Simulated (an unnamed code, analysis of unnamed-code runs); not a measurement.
# Reproducing a measured hyperfine coupling: V_K centre in CaF2

Aim: the hyperfine coupling of the V_K centre in CaF2, to be set beside the measurement. Set-up: PBE0, 96-site cell, PBE lattice, 420 eV, k: the zone centre alone, relaxed with the hybrid. The model is a cell of 96 host atoms. The isotropic coupling follows from the spin density at the nucleus, the nuclear g-factor and the total spin. Exact exchange opens the gap, stiffens bonds and lessens the self-interaction error, at many times the cost.

Measured beforehand: 19F of the F2- molecule, contact part, printed as 267 G: 748.3 MHz, by EPR (spin resonance) (quoted in “Geometry and charge distribution of H centres in the fluorite structure”, 1981, S Parker, K S Song, C R A Catlow and A M Stoneham, quoting earlier work (1974)). The calculation is set beside it at the end.

Calculated with the unnamed code; plane-wave PAW DFT, PBE0; relaxation of all atoms of a defect supercell.

In doubt: the hybrid run may have settled on a false gap or state (step 2), so the values of those runs are not to be relied on.

## Step 1: The starting structure

The cell holds 96 atoms: 32 Ca and 64 F. Cell: a = 11.021 Å, b = 11.021 Å, c = 11.021 Å, α = 90.0°, β = 90.0°, γ = 90.0°. It derives from CaF2 (space group Fm-3m). Nearest the centre at fractional (0.250, 0.375, 0.375): F6 at 0.99 Å, F12 at 0.99 Å, Ca16 at 1.95 Å, Ca27 at 1.95 Å, F33 at 3.08 Å, F31 at 3.08 Å, F22 at 3.08 Å, F20 at 3.08 Å. The cell carries charge +1.

The host's primitive cell comes from a first run (plane-wave PAW DFT, PBE; relaxation of the host's cell and atoms): vectors of 3.896, 3.896 and 3.896 Å. That is 13.94 Å³ an atom, 2.7 % over the diffraction cell's volume. The supercell is built on it.

## Step 2: Relaxation, charge +1

Every later number rests on the structure around the defect, so the atoms are relaxed at the host's lattice first.

Input file relax/input.yaml:

```yaml
relax:
  f_tol: 0.02
  max_steps: 80
  escape_saddle: false
crystal:
  lattice:
    - [11.02087041, 0.0, 0.0]
    - [0.0, 11.02087041, 0.0]
    - [0.0, 0.0, 11.02087041]
  atoms:
    - { symbol: Ca, position: [0.0, 0.0, 0.0] }
    - { symbol: Ca, position: [0.0, 0.25, 0.25] }
    - { symbol: Ca, position: [0.25, 0.0, 0.25] }
    - { symbol: Ca, position: [0.25, 0.25, 0.0] }
    - { symbol: F, position: [0.125, 0.125, 0.125] }
    - { symbol: F, position: [0.160432773, 0.375, 0.375] }
    - { symbol: F, position: [0.375, 0.125, 0.375] }
    - { symbol: F, position: [0.375, 0.375, 0.125] }
    - { symbol: F, position: [0.125, 0.125, 0.375] }
    - { symbol: F, position: [0.125, 0.375, 0.125] }
    - { symbol: F, position: [0.375, 0.125, 0.125] }
    - { symbol: F, position: [0.339567227, 0.375, 0.375] }
[... 1 atom line left out ...]
    - { symbol: Ca, position: [0.0, 0.25, 0.75] }
[... 1 atom line left out ...]
    - { symbol: Ca, position: [0.25, 0.25, 0.5] }
    - { symbol: F, position: [0.125, 0.125, 0.625] }
[... 2 atom lines left out ...]
    - { symbol: F, position: [0.375, 0.375, 0.625] }
[... 1 atom line left out ...]
    - { symbol: F, position: [0.125, 0.375, 0.625] }
    - { symbol: F, position: [0.375, 0.125, 0.625] }
[... 1 atom line left out ...]
    - { symbol: Ca, position: [0.0, 0.5, 0.0] }
    - { symbol: Ca, position: [0.0, 0.75, 0.25] }
    - { symbol: Ca, position: [0.25, 0.5, 0.25] }
[... 1 atom line left out ...]
    - { symbol: F, position: [0.125, 0.625, 0.125] }
[... 1 atom line left out ...]
    - { symbol: F, position: [0.375, 0.625, 0.375] }
[... 1 atom line left out ...]
    - { symbol: F, position: [0.125, 0.625, 0.375] }
[... 1 atom line left out ...]
    - { symbol: F, position: [0.375, 0.625, 0.125] }
[... 1 atom line left out ...]
    - { symbol: Ca, position: [0.0, 0.5, 0.5] }
[... 1 atom line left out ...]
    - { symbol: Ca, position: [0.25, 0.5, 0.75] }
    - { symbol: Ca, position: [0.25, 0.75, 0.5] }
    - { symbol: F, position: [0.125, 0.625, 0.625] }
[... 5 atom lines left out ...]
    - { symbol: F, position: [0.375, 0.625, 0.625] }
[... 2 atom lines left out ...]
    - { symbol: Ca, position: [0.5, 0.25, 0.25] }
[... 3 atom lines left out ...]
    - { symbol: F, position: [0.625, 0.375, 0.375] }
    - { symbol: F, position: [0.875, 0.125, 0.375] }
    - { symbol: F, position: [0.875, 0.375, 0.125] }
    - { symbol: F, position: [0.625, 0.125, 0.375] }
    - { symbol: F, position: [0.625, 0.375, 0.125] }
[... 1 atom line left out ...]
    - { symbol: F, position: [0.875, 0.375, 0.375] }
    - { symbol: Ca, position: [0.5, 0.0, 0.5] }
    - { symbol: Ca, position: [0.5, 0.25, 0.75] }
[... 5 atom lines left out ...]
    - { symbol: F, position: [0.875, 0.375, 0.625] }
[... 1 atom line left out ...]
    - { symbol: F, position: [0.625, 0.375, 0.625] }
[... 2 atom lines left out ...]
    - { symbol: Ca, position: [0.5, 0.5, 0.0] }
    - { symbol: Ca, position: [0.5, 0.75, 0.25] }
[... 4 atom lines left out ...]
    - { symbol: F, position: [0.875, 0.625, 0.375] }
[... 1 atom line left out ...]
    - { symbol: F, position: [0.625, 0.625, 0.375] }
[... 3 atom lines left out ...]
    - { symbol: Ca, position: [0.5, 0.5, 0.5] }
[... 10 atom lines left out ...]
    - { symbol: F, position: [0.875, 0.875, 0.875] }
total_charge: 1
basis:
  ecutwfc: 420
  xc_grid: 2
hamiltonian:
  xc: pbe0
kpoints:
  mp_grid: { grid: [1, 1, 1] }
magnetization:
  spin_polarized: true
  initial_magnetization: 1
  spin_locking: { lock_magnetization: hard }
scf:
  occupations: { method: fermi_dirac, width: 0.01 }
  max_iter: 120
output:
  forces: true
checkpoint:
  write: "../relax.run"
  compress: false
  write_wavefunctions: true
  write_every: 100000
```

The run is started by

```
$ dft run input.yaml --threads 4 --pin off --max-ram 14131MiB --backend cpu --events-out ev --progress --plain --runs-dir out
```

Numbers of over 12 decimals in the logs are rounded to 6 here.

What it wrote:

```text
[... repeated set-up lines and file paths are left out, and long positions are rounded to six places ...]
Engine: dft, aarch64-unknown-linux-gnu
Pseudopotentials: kind: paw
Pseudopotential: Ca, paw, valence charge 10, recommended cutoff 420 eV (normal), Ca.paw
Pseudopotential: F, paw, valence charge 7, recommended cutoff 420 eV (normal), F.paw
Functional definition: PBE0
  parameter a = 0.25
  parameter kappa = 0.804
  parameter beta = 0.066725
  exchange = (1 - a)*pbe_x(kappa = kappa, mu = beta*pi^2/3) + a*exact_x
  correlation = pbe_c(beta = beta)
Crystal: 96 atoms, lattice volume = 1338.590 Å³
Basis set: ecut = 420 eV, 26145 PW (Γ), exchange–correlation on 150×150×150 points (8 copies of the dense FFT grid, shifted against one another)
Bands: 480, of which v1, the nominal top of the filled ones, is band 384 counted from 1 (383 counted from 0)
Symmetry: 8 space group operations
Space group: Cmmm (ITA 65), of the structure as read, at distance tolerance 1.1e-4 Å
Magnetic group: BNS 65.481 (UNI 579), of the structure as read, at distance tolerance 1.1e-4 Å
k-points: 1
Non-local potential: Ca, projectors of the file, l = 0: 3, l = 1: 2, l = 2: 2
Non-local potential: F, projectors of the file, l = 0: 2, l = 1: 2, l = 2: 1
PAW form: soft (Blöchl's): semilocal exchange-correlation on the pseudo side does not see the compensation charge
PAW frozen core: Ca, regenerated for the run's functional, and the local potential with it (the file was generated under x = pbe(κ = 0.804, μ = 0.219515), c = pbe(β = 0.066725))
PAW frozen core: F, regenerated for the run's functional, and the local potential with it (the file was generated under x = pbe(κ = 0.804, μ = 0.219515), c = pbe(β = 0.066725))
PAW one-centre angular grid: Ca, 110 points (default); XC on 64 Gauss nodes
PAW one-centre angular grid: F, 110 points (default); XC on 64 Gauss nodes
Initial density: superposition of atomic densities (chi_scale 0.1, normalization cell, long waves kept (reshape's long-wave potential 0.07 eV rms))
Starting moments: Σ|m| = 1 μB on 96 of 96 sites
Initial wavefunctions: pseudopotential atomic-orbital guess
Functional: x = pbe(κ = 0.804, μ = 0.219515), c = pbe(β = 0.066725), warm-up for x = 0.75 pbe(κ = 0.804, μ = 0.219515) + 0.25 exact, c = pbe(β = 0.066725)
iter 1 solved again at ethr=4.12e-2 eV; its pass at ethr=1.00e-1 eV (dr2=3.16e2 eV) is discarded
SCF iter   1: F=—  HF=-110172.336761 eV  |F-HF|=—  |Δ(HF+E_count)|=         —  Δρ=7.90e-2 (↑7.64e-2 ↓7.90e-2)  dr2=3.20e2  dr2_m=7.66e-1  M=1.000 μB ∫|m|=1.102 μB  β_m=0.30  ethr=4.12e-2  ⟨swp⟩=3.0  Hψ=5427  notcnv=0
preconditioner: auto → none  [insulator: Δε(μ)=0.789 eV  Ē_g=15.738 eV  σ=0.010 eV  W_gap=1.00  n_scr=364 (ndim 8)  ℏωp=26.9 eV  f_vac=0.000  D(μ)=0.00/eV (n_scr^D=0)]
iter 2 solved again at ethr=3.77e-3 eV; its pass at ethr=4.12e-2 eV (dr2=2.89e1 eV) is discarded
SCF iter   2: F=—  HF=-110083.577943 eV  |F-HF|=—  |Δ(HF+E_count)|=    8.88e1  Δρ=2.29e-2 (↑2.11e-2 ↓2.29e-2)  dr2=2.90e1  dr2_m=1.07e-1  M=1.000 μB ∫|m|=1.053 μB  β_m=0.31  ethr=3.77e-3  ⟨swp⟩=15.0  Hψ=5251  notcnv=0  defer=4
spin=Collinear: Kerker preconditioning applied to the charge; magnetization (m = ρ↑ − ρ↓) channel mixes plain (no charge-response kernel on spin).
SCF iter   3: F=—  HF=-110079.605906 eV  |F-HF|=—  |Δ(HF+E_count)|=    3.97e0  Δρ=1.51e-2 (↑1.42e-2 ↓1.51e-2)  dr2=1.67e1  dr2_m=4.31e-2  M=1.000 μB ∫|m|=1.064 μB  β_m=0.65  ethr=3.77e-3  ⟨swp⟩=8.0  Hψ=2060  notcnv=0
SCF iter   4: F=—  HF=-110075.305660 eV  |F-HF|=—  |Δ(HF+E_count)|=    4.30e0  Δρ=1.49e-2 (↑5.49e-3 ↓1.49e-2)  dr2=3.37e0  dr2_m=6.28e-1  M=1.000 μB ∫|m|=1.154 μB  β_m=0.81  ethr=2.18e-3  ⟨swp⟩=13.0  Hψ=2957  notcnv=0
SCF iter   5: F=—  HF=-110076.009312 eV  |F-HF|=—  |Δ(HF+E_count)|=   7.04e-1  Δρ=1.33e-2 (↑5.07e-3 ↓1.33e-2)  dr2=3.90e0  dr2_m=3.01e-1  M=1.000 μB ∫|m|=1.133 μB  β_m=0.66  ethr=4.39e-4  ⟨swp⟩=17.0  Hψ=2771  notcnv=0
SCF iter   6: F=—  HF=-110075.571950 eV  |F-HF|=—  |Δ(HF+E_count)|=   4.37e-1  Δρ=7.34e-3 (↑1.55e-3 ↓7.34e-3)  dr2=1.50e0  dr2_m=1.57e-1  M=1.000 μB ∫|m|=1.113 μB  β_m=0.80  ethr=4.39e-4  ⟨swp⟩=7.5  Hψ=1995  notcnv=0
SCF iter   7: F=—  HF=-110075.756313 eV  |F-HF|=—  |Δ(HF+E_count)|=   1.84e-1  Δρ=1.25e-2 (↑1.71e-3 ↓1.25e-2)  dr2=2.16e0  dr2_m=4.57e-1  M=1.000 μB ∫|m|=1.171 μB  β_m=0.63  ethr=1.96e-4  ⟨swp⟩=7.0  Hψ=2120  notcnv=0  defer=1
SCF iter   8: F=—  HF=-110075.737194 eV  |F-HF|=—  |Δ(HF+E_count)|=   1.91e-2  Δρ=5.10e-3 (↑8.97e-4 ↓5.10e-3)  dr2=7.48e-1  dr2_m=7.73e-2  M=1.000 μB ∫|m|=1.108 μB  β_m=0.60  ethr=1.96e-4  ⟨swp⟩=5.0  Hψ=1955  notcnv=0  defer=1
SCF iter   9: F=—  HF=-110075.765061 eV  |F-HF|=—  |Δ(HF+E_count)|=   2.79e-2  Δρ=3.76e-3 (↑7.59e-4 ↓3.76e-3)  dr2=4.13e-1  dr2_m=4.06e-2  M=1.000 μB ∫|m|=1.095 μB  β_m=0.33  ethr=9.75e-5  ⟨swp⟩=10.5  Hψ=2117  notcnv=0  defer=3
SCF iter  10: F=—  HF=-110075.780034 eV  |F-HF|=—  |Δ(HF+E_count)|=   1.50e-2  Δρ=1.37e-3 (↑3.75e-4 ↓1.37e-3)  dr2=2.77e-2  dr2_m=7.08e-3  M=1.000 μB ∫|m|=1.091 μB  β_m=0.66  ethr=5.39e-5  ⟨swp⟩=15.5  Hψ=2546  notcnv=0  defer=2
SCF iter  11: F=—  HF=-110075.786828 eV  |F-HF|=—  |Δ(HF+E_count)|=   6.79e-3  Δρ=4.42e-3 (↑2.70e-4 ↓4.42e-3)  dr2=4.08e-1  dr2_m=5.75e-2  M=1.000 μB ∫|m|=1.096 μB  β_m=0.66  ethr=3.61e-6  ⟨swp⟩=20.0  Hψ=3125  notcnv=4  defer=8
SCF iter  12: F=—  HF=-110075.784867 eV  |F-HF|=—  |Δ(HF+E_count)|=   1.96e-3  Δρ=3.59e-3 (↑1.65e-4 ↓3.59e-3)  dr2=2.52e-1  dr2_m=3.88e-2  M=1.000 μB ∫|m|=1.092 μB  β_m=0.35  ethr=3.61e-6  ⟨swp⟩=12.5  Hψ=2098  notcnv=2  defer=2
SCF iter  13: F=—  HF=-110075.781824 eV  |F-HF|=—  |Δ(HF+E_count)|=   3.04e-3  Δρ=3.61e-4 (↑1.23e-4 ↓3.61e-4)  dr2=5.43e-3  dr2_m=3.69e-4  M=1.000 μB ∫|m|=1.088 μB  β_m=0.55  ethr=3.61e-6  ⟨swp⟩=18.0  Hψ=2531  notcnv=1  defer=4
SCF iter  14: F=—  HF=-110075.782711 eV  |F-HF|=—  |Δ(HF+E_count)|=   8.87e-4  Δρ=2.52e-3 (↑9.60e-5 ↓2.52e-3)  dr2=1.15e-1  dr2_m=1.93e-2  M=1.000 μB ∫|m|=1.090 μB  β_m=0.66  ethr=7.08e-7  ⟨swp⟩=19.0  Hψ=2180  notcnv=1  defer=7  recentre
SCF iter  15: F=—  HF=-110075.781818 eV  |F-HF|=—  |Δ(HF+E_count)|=   8.93e-4  Δρ=8.40e-4 (↑5.87e-5 ↓8.40e-4)  dr2=1.43e-2  dr2_m=2.11e-3  M=1.000 μB ∫|m|=1.088 μB  β_m=0.54  ethr=7.08e-7  ⟨swp⟩=15.5  Hψ=1977  notcnv=2  defer=3
SCF iter  16: F=—  HF=-110075.781698 eV  |F-HF|=—  |Δ(HF+E_count)|=   1.20e-4  Δρ=6.38e-4 (↑3.18e-5 ↓6.38e-4)  dr2=6.95e-3  dr2_m=1.25e-3  M=1.000 μB ∫|m|=1.088 μB  β_m=0.47  ethr=7.08e-7  ⟨swp⟩=17.0  Hψ=2161  notcnv=1  defer=7
SCF iter  17: F=—  HF=-110075.781642 eV  |F-HF|=—  |Δ(HF+E_count)|=   5.61e-5  Δρ=8.79e-5 (↑2.51e-5 ↓8.79e-5)  dr2=2.67e-4  dr2_m=1.98e-5  M=1.000 μB ∫|m|=1.088 μB  β_m=0.46  ethr=7.08e-7  ⟨swp⟩=14.5  Hψ=1892  notcnv=2  defer=7
[...]
hybrid outer 1: dexx = +6.905e-1 eV, tail = 3.53e-2 eV
SCF iter   1: F=—  HF=-110108.638757 eV  |F-HF|=—  |Δ(HF+E_count)|=         —  Δρ=4.77e-4 (↑3.95e-4 ↓4.77e-4)  dr2=7.43e-3  dr2_m=2.64e-4  M=1.000 μB ∫|m|=1.130 μB  β_m=0.30  ethr=2.30e-5  ⟨swp⟩=7.0  Hψ=1943  notcnv=0
SCF iter   2: F=—  HF=-110108.636383 eV  |F-HF|=—  |Δ(HF+E_count)|=   2.37e-3  Δρ=3.03e-4 (↑2.38e-4 ↓3.03e-4)  dr2=2.40e-3  dr2_m=1.37e-4  M=1.000 μB ∫|m|=1.130 μB  β_m=0.49  ethr=9.66e-7  ⟨swp⟩=10.0  Hψ=2139  notcnv=0
iter 3 solved again at ethr=2.30e-8 eV; its pass at ethr=3.12e-7 eV (dr2=1.77e-4 eV) is discarded
SCF iter   3: F=—  HF=-110108.635978 eV  |F-HF|=—  |Δ(HF+E_count)|=   4.04e-4  Δρ=8.44e-5 (↑7.35e-5 ↓8.44e-5)  dr2=1.81e-4  dr2_m=1.06e-5  M=1.000 μB ∫|m|=1.130 μB  β_m=0.65  ethr=2.30e-8  ⟨swp⟩=2.0  Hψ=4369  notcnv=0
SCF iter   4: F=—  HF=-110108.635905 eV  |F-HF|=—  |Δ(HF+E_count)|=   7.37e-5  Δρ=3.01e-5 (↑2.43e-5 ↓3.01e-5)  dr2=2.05e-5  dr2_m=1.98e-6  M=1.000 μB ∫|m|=1.130 μB  β_m=0.65  ethr=2.30e-8  ⟨swp⟩=6.0  Hψ=2308  notcnv=0
SCF iter   5: F=—  HF=-110108.635900 eV  |F-HF|=—  |Δ(HF+E_count)|=   4.63e-6  Δρ=1.12e-5 (↑1.01e-5 ↓1.12e-5)  dr2=4.15e-6  dr2_m=1.91e-7  M=1.000 μB ∫|m|=1.130 μB  β_m=0.70  ethr=2.59e-9  ⟨swp⟩=6.5  Hψ=1814  notcnv=0  defer=1
SCF iter   6: F=—  HF=-110108.635898 eV  |F-HF|=—  |Δ(HF+E_count)|=   1.68e-6  Δρ=1.72e-6 (↑1.48e-6 ↓1.72e-6)  dr2=5.04e-8  dr2_m=1.07e-8  M=1.000 μB ∫|m|=1.130 μB  β_m=0.77  ethr=5.37e-10  ⟨swp⟩=5.0  Hψ=2070  notcnv=0
SCF iter   7: F=—  HF=-110108.635898 eV  |F-HF|=—  |Δ(HF+E_count)|=   2.21e-8  Δρ=7.88e-7 (↑7.88e-7 ↓7.86e-7)  dr2=1.96e-8  dr2_m=6.96e-10  M=1.000 μB ∫|m|=1.130 μB  β_m=0.66  ethr=6.48e-12  ⟨swp⟩=5.5  Hψ=2876  notcnv=0  defer=1
SCF iter   8: F=-110108.635898 eV  HF=-110108.635898 eV  |F-HF|=2.87e-9  |Δ(HF+E_count)|=   8.54e-9  Δρ=2.98e-7 (↑2.98e-7 ↓2.71e-7)  dr2=3.22e-9  dr2_m=1.42e-10  M=1.000 μB ∫|m|=1.130 μB  ethr=4.02e-12 (applied; sched 2.48e-12)  ⟨swp⟩=3.5  Hψ=1751  notcnv=0  defer=9
SCF 21 converged in 8 iterations: F = -110108.635898 eV  dr2 = 3.22e-9
  Residual-converged pass: ⟨swp⟩=2.5  Hψ=2338  notcnv=0  max |occ|·‖R‖ = 9.0e-7 eV (tolerance 9.3e-7 eV)  dr2=2.82e-9  dr2_m=1.46e-10  dr2_onsite=2.69e-10  max |Δocc| = 0.0e0
hybrid outer 2: dexx = +3.224e-4 eV, tail = 1.46e-6 eV, Δε = 3.68e-2 eV (about 3.04e-4 eV left of the loop's levels), ΔF = 5.44e-1 eV/Å (tail 2.27e-2)
SCF iter   1: F=—  HF=-110108.635899 eV  |F-HF|=—  |Δ(HF+E_count)|=         —  Δρ=1.10e-6 (↑1.10e-6 ↓1.06e-6)  dr2=1.82e-8  dr2_m=6.40e-10  M=1.000 μB ∫|m|=1.130 μB  β_m=0.30  ethr=2.47e-10  ⟨swp⟩=19.5  Hψ=3690  notcnv=0
SCF iter   2: F=-110108.635899 eV  HF=-110108.635899 eV  |F-HF|=5.40e-9  |Δ(HF+E_count)|=   6.68e-9  Δρ=8.58e-7 (↑8.58e-7 ↓8.20e-7)  dr2=1.05e-8  dr2_m=3.68e-10  M=1.000 μB ∫|m|=1.130 μB  ethr=4.05e-12 (applied; sched 2.24e-12)  ⟨swp⟩=5.5  Hψ=1906  notcnv=0  defer=1
SCF 22 converged in 2 iterations: F = -110108.635899 eV  dr2 = 1.05e-8
  Residual-converged pass: ⟨swp⟩=3.0  Hψ=1798  notcnv=0  max |occ|·‖R‖ = 9.1e-7 eV (tolerance 9.3e-7 eV)  dr2=1.08e-8  dr2_m=3.70e-10  dr2_onsite=1.14e-9  max |Δocc| = 0.0e0
hybrid outer 3: dexx = +1.148e-8 eV, tail = 2.40e-8 eV, Δε = 1.37e-4 eV (about 3.89e-5 eV left of the loop's levels), ΔF = 2.07e-3 eV/Å (tail 2.10e-3)
this state was not tested for a lower state beside it, because the functional holds exact exchange (a hybrid, or Hartree-Fock), whose exchange loop this test does not read (fock_operator); [...]
relax step   6: F+E_penalty+E_count = -110108.63589948 eV  Δ(F+E_penalty+E_count) = -7.068e-3 eV  max|allowed force component| = 1.536e-2 eV/Å  Δτ_max = 0.0183 Å  (12 SCF iters, accepted)
hybrid SCF converged: 3 outer / 12 inner (+0 warm-up), last move |dexx| = 1.15e-8 eV, tail = 2.40e-8 eV
Magnetization: 1.0000 μB (384.0000 up, 383.0000 down)
Absolute magnetization: 1.1330 μB (∫|ρ↑−ρ↓|, with the PAW one-centre terms)
Spin contamination: 0.0062 ħ² per cell (⟨S²⟩ above its minimum at these occupations)
Per-site moments (μB) at R_I (Å): [(-2.1870919319800897e-7, 0.978111), (4.027993691581282e-5, 0.948374), (3.6030236029879275e-6, 0.979288), [... 93 left out ...]
Free energy (F): -110108.635899 eV
Harris-Foulkes:  -110108.635899 eV  (|F-HF|=5.40e-9)
Internal energy: -110108.635899 eV  (E = F + TS)
E sigma→0 (E₀):  -110108.635899 eV
Fermi energy:    2.766817 (↑ 6.045283, ↓ 2.763325) eV
--- Per-component energies (eV) ---
  E_band       = -8200.965379
  E_kinetic    = 22279.302242
  E_local      = -58100.622369  (includes V_loc(G=0)·N_el)
  E_nonlocal   = 6626.767672
  E_hartree    = 20754.120894
  E_xc         = -7364.719604
  E_vxc        = -9321.144960  (∫ρ·V_xc dr)
  E_exx        = -2953.292979  (= α·E_x^exact, valence–valence)
  E_paw        = -39594.262394  (= ΣΔE_a)
  E_vpaw       = -5287.053588  (= ΣTr[D̂ρ^β])
  E_aug_tail   = 0.130363  (compensation charges beyond the density's cutoff)
  E_ewald      = -51749.578290
  E_core_change = -6.481438  (= ΣΔE_core)
  E_smearing   = -0.000000  (= −TS)
  E_closure    = 0.000004  (closes the sum)
  E_deformation_potential = 14.677890  (in the stress; not in F)
  Σ components = -110108.635899   (vs F -110108.635899, Δ=0.00e0)
--- Forces (eV/Å), atoms counted from 1 ---
  atom   1  Ca    -0.00905355     0.00128970     0.00128970
  atom   2  Ca    -0.00126038     0.00290473     0.00290473
  [... 3 atoms left out ...]
  atom   6  F     -0.00382724     0.00000000     0.00000000
  [... 2 atoms left out ...]
  atom   9  F      0.00438546     0.00593500    -0.00123060
  atom  10  F      0.00438546    -0.00123060     0.00593500
  [... 1 atom left out ...]
  atom  12  F      0.00382724     0.00000000     0.00000000
  [... 3 atoms left out ...]
  atom  16  Ca     0.00000000    -0.00086995     0.00086995
  [... 3 atoms left out ...]
  atom  20  F     -0.00438546     0.00123060    -0.00593500
  [... 1 atom left out ...]
  atom  22  F      0.00438546     0.00123060    -0.00593500
  [... 4 atoms left out ...]
  atom  27  Ca     0.00000000     0.00086995    -0.00086995
  [... 3 atoms left out ...]
  atom  31  F     -0.00438546    -0.00593500     0.00123060
  [... 1 atom left out ...]
  atom  33  F      0.00438546    -0.00593500     0.00123060
  [... 63 atoms left out ...]
  max |Σ_I F_I| component: 7.37e-18 eV/Å
--- Band table (eV) ---
  k-point 0 ↑: bands = ["-37.2484", "-37.2465", "-37.2443", "-37.2438", [... 428 left out ...] "13.8175", "13.8195", "13.8221", "13.8391"]
  k-point 0 ↓: bands = ["-37.2483", "-37.2464", "-37.2442", "-37.2438", [... 428 left out ...] "13.8194", "13.8218", "13.8316", "13.8391"]
  guard bands above this table: 44 of the run's 480 bands. The solve was not asked for them (output.publish_guard_bands: true or output.eigenvalues: true publishes all)
--- Relaxed structure (6 steps of the walk, 5 accepted, 0 SCFs on fresh bases) ---
  F+E_penalty+E_count = -110108.63589948 eV   max|allowed force component| = 1.536e-2 eV/Å
  atoms:
    - { symbol: Ca, position: [-0.000173, -0.001088, -0.001088] }
    - { symbol: Ca, position: [-0.004328, 0.243066, 0.243066] }
    [... 3 atoms left out ...]
    - { symbol: F, position: [0.162207, 0.375, 0.375] }
    [... 2 atoms left out ...]
    - { symbol: F, position: [0.123214, 0.128656, 0.378434] }
    - { symbol: F, position: [0.123214, 0.378434, 0.128656] }
    [... 1 atom left out ...]
    - { symbol: F, position: [0.337793, 0.375, 0.375] }
    [... 3 atoms left out ...]
    - { symbol: Ca, position: [0.250000, 0.234286, 0.515714] }
    [... 3 atoms left out ...]
    - { symbol: F, position: [0.376786, 0.371566, 0.621344] }
    [... 1 atom left out ...]
    - { symbol: F, position: [0.123214, 0.371566, 0.621344] }
    [... 4 atoms left out ...]
    - { symbol: Ca, position: [0.250000, 0.515714, 0.234286] }
    [... 3 atoms left out ...]
    - { symbol: F, position: [0.376786, 0.621344, 0.371566] }
    [... 1 atom left out ...]
    - { symbol: F, position: [0.123214, 0.621344, 0.371566] }
    [... 63 atoms left out ...]
```

Elapsed: 86 min, on 4 threads of Arm Neoverse V2, shared host; peak memory 6.5 GiB.

(Continued in part 2 of 2.)

[Logs are printed without paths, hosts, clocks, repeated set-up lines and the standing remarks that a program may print on its own settings, such as how far it seeks lower states.]

[Hosts, paths, dates, database ids (printed as entryN), source tags and the programs' standing remarks are cut or masked in the printed files.]

[For some hosts the program warned that the k-mesh of the response run may be too coarse for force constants and the static dielectric constant; such warnings are not shown here.]
